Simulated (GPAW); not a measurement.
## Anisotropy of CrCuO2

One collinear state of CrCuO2 is converged, and its anisotropy computed from it.

Method: LDA; plane waves with GPAW's PAW setups, scalar-relativistic, in GPAW 26.7.0.

This is a report of a sequence of runs, with most program output left out.

## Step 1: Set-up

It takes space group R-3m (No. 166, trigonal). Conventional cell: a = 2.973 Å, b = 2.973 Å, c = 17.100 Å, α = 90.00°, β = 90.00°, γ = 120.00°. Nearest to Cr lie 6 O at 1.99 Å. Cu has 2 O at 1.85 Å nearest. O has 1 Cu at 1.85 Å and 3 Cr at 1.99 Å nearest. Farther neighbours and most contacts between anions are not listed.

## Step 2: Self-consistent state

All later steps read the density of this run.

Contents of order1.py:

```python
import json
import numpy as np
from ase import Atoms
from ase.parallel import paropen, parprint
from gpaw import GPAW

atoms = Atoms(['Cr', 'Cu', 'O', 'O'],
    cell=[[1.4867, 0.85834665, 5.7],
         [-1.4867, 0.85834665, 5.7],
         [0.0, -1.71669329, 5.7]],
    scaled_positions=[[0.5, 0.5, 0.5],
         [0.0, 0.0, 0.0],
         [0.10792, 0.10792, 0.10792],
         [0.89208, 0.89208, 0.89208]],
    pbc=True,
    magmoms=[3.0, 1.0, 0.0, 0.0])
atoms.calc = GPAW(mode={'name': 'pw', 'ecut': 700},
    xc='LDA',
    kpts={'size': (8, 8, 8), 'gamma': True},
    occupations={'name': 'fermi-dirac', 'width': 0.05},
    convergence={'density': 1e-05, 'energy': 1e-05},
    maxiter=200,
    symmetry={'tolerance': 1e-4},
    txt='order1.txt')
e = atoms.get_potential_energy(force_consistent=True)
res = {'free_energy': e, 'energy_sigma0': atoms.get_potential_energy(), 'fermi_energy': atoms.calc.get_fermi_level()}
res['moments'] = atoms.get_magnetic_moments().tolist()
res['total'] = atoms.get_magnetic_moment()
parprint('site moments (muB):', np.round(res['moments'], 3))
parprint(f"total moment: {res['total']:.3f} muB")
parprint(f'free energy: {e:.6f} eV')
atoms.calc.write('order1.gpw')
with paropen('results.json', 'w') as f:
    json.dump(res, f)
```

The run is started by

```console
$ OMP_NUM_THREADS=1 mpirun -n 8 gpaw python order1.py > order1.log
```

Elapsed: 72 s, on 8 MPI ranks of Arm Neoverse V2, shared host; peak memory 2.8 GiB; 9.5 min of CPU time.

The program warns that the cell vectors are strongly skewed. A reduced cell would be the safer input.

Spin moment in the augmentation sphere by atom:

```tsv
atom	spin moment in the augmentation sphere (μB)
Cr1	2.71
Cu2	0.03
O3	0.00
O4	0.00
```

Read from the output:

* magnetization: 3.000 μB
* final state: ferromagnetic

The moments seeded on 1 Cu atom fell under 0.15 μB.

After 19 cycles the largest moment stands at 2.71 μB.

## Step 3: States for the response

The steps that follow sum over empty states, which the ground-state run does not converge; 28 states a spin are converged here at the frozen density and written with their wave functions.

It starts from the saved density of the parallel state, which is not the lowest.

Contents of nscf.py:

```python
from gpaw import GPAW

calc = GPAW('order1.gpw').fixed_density(
    kpts={'size': (8, 8, 8), 'gamma': True},
    nbands=32,
    convergence={'bands': 28, 'eigenstates': 1e-9},
    eigensolver='ppcg',
    parallel={'domain': 1},
    txt='nscf.txt')
calc.write('nscf.gpw', mode='all')
```

The run is started by

```console
$ OMP_NUM_THREADS=1 mpirun -n 8 gpaw python nscf.py > nscf.log
```

The job ended after 63 s (8 MPI ranks; peak memory 3 GiB; 8.4 min of CPU time).

## Step 4: Magnetocrystalline anisotropy

Spin–orbit coupling is added in the basis of the saved states for each direction of the moments. The change in the band energy is the anisotropy energy, with no new self-consistent run.

Contents of anisotropy.py:

```python
import json
import numpy as np
from ase.parallel import paropen, parprint
from gpaw import GPAW
from gpaw.spinorbit import soc_eigenstates

calc = GPAW('nscf.gpw')
angles = [[0.0, 180.0], [90.0, 0.0], [90.0, 30.0], [15.0, 0.0], [30.0, 0.0], [45.0, 0.0], [60.0, 0.0], [75.0, 0.0]]  # theta, phi in degrees
res = {'rows': []}
for scale in [1.0]:
    e0 = None
    for theta, phi in angles:
        soc = soc_eigenstates(calc, n2=28, scale=scale, theta=theta, phi=phi)
        e = soc.calculate_band_energy()
        e0 = e if e0 is None else e0
        orbital = soc.get_orbital_magnetic_moments()
        res['rows'].append([scale, theta, phi, 1000 * (e - e0), orbital.tolist()])
        parprint(f'scale {scale} theta {theta:6.1f} phi {phi:6.1f}  dE = {1000 * (e - e0):9.4f} meV  |L| =', np.round(np.linalg.norm(orbital, axis=1), 4))
with paropen('results.json', 'w') as f:
    json.dump(res, f)
```

The run is started by

```console
$ OMP_NUM_THREADS=1 mpirun -n 8 gpaw python anisotropy.py > anisotropy.log
```

Run time: 4.8 s. Hardware: 8 MPI ranks; peak memory 1.8 GiB.

Directions, in the order of the table (indices of the conventional cell): [001]; [100]; [210]; 0.17 of the way from [001] to [100]; 0.33 of the way from [001] to [100]; 0.50 of the way from [001] to [100]; 0.67 of the way from [001] to [100]; 0.83 of the way from [001] to [100].

Theta from the Cartesian z axis, phi from x; spin up lies along the direction. Anisotropy, by row:

```tsv
spin-orbit scale	theta (degrees)	phi (degrees)	band energy less the first direction's (meV a cell)	orbital moment of atom 1 along the direction (μB)	sum of orbital moments along the direction (μB a cell)
1	0	180	0	-0.02281	-0.01784
1	90	0	0.02608	-0.02657	-0.02475
1	90	30	0.02608	-0.02657	-0.02475
1	15	0	0.001755	-0.02306	-0.0183
1	30	0	0.006547	-0.02374	-0.01956
1	45	0	0.01308	-0.02468	-0.02129
1	60	0	0.01959	-0.02562	-0.02302
1	75	0	0.02434	-0.02631	-0.02429
```

## Step 5: What came out

```
state                              : ferromagnetic
largest site moment                : 2.71 μB
spread of the directions' energies : 0.0261 meV a cell
easiest direction tried            : [001]
```

**Reading.** About the ferromagnetic state the directions differ by 0.0261 meV a cell, with [001] easiest. Another order that was tried lies lower, so this state is not the ground state and its excitations are those of a higher state. The anisotropy comes from the force theorem at a frozen potential; it needs a check on a finer mesh, and shape anisotropy is not in it.

[Logs and program files are shortened in this print: banners, set-up blocks, solver, clock and traceback lines can be left out without a mark of their own.]

[Logs are printed without paths, hosts, clocks, repeated set-up lines and the standing remarks that a program may print on its own settings, such as how far it seeks lower states.]

[Hosts, paths, dates, database ids (printed as entryN), source tags and the programs' standing remarks are cut or masked in the printed files.]

[Where a cell is said to come from a database of computed structures, the database is the Materials Project.]
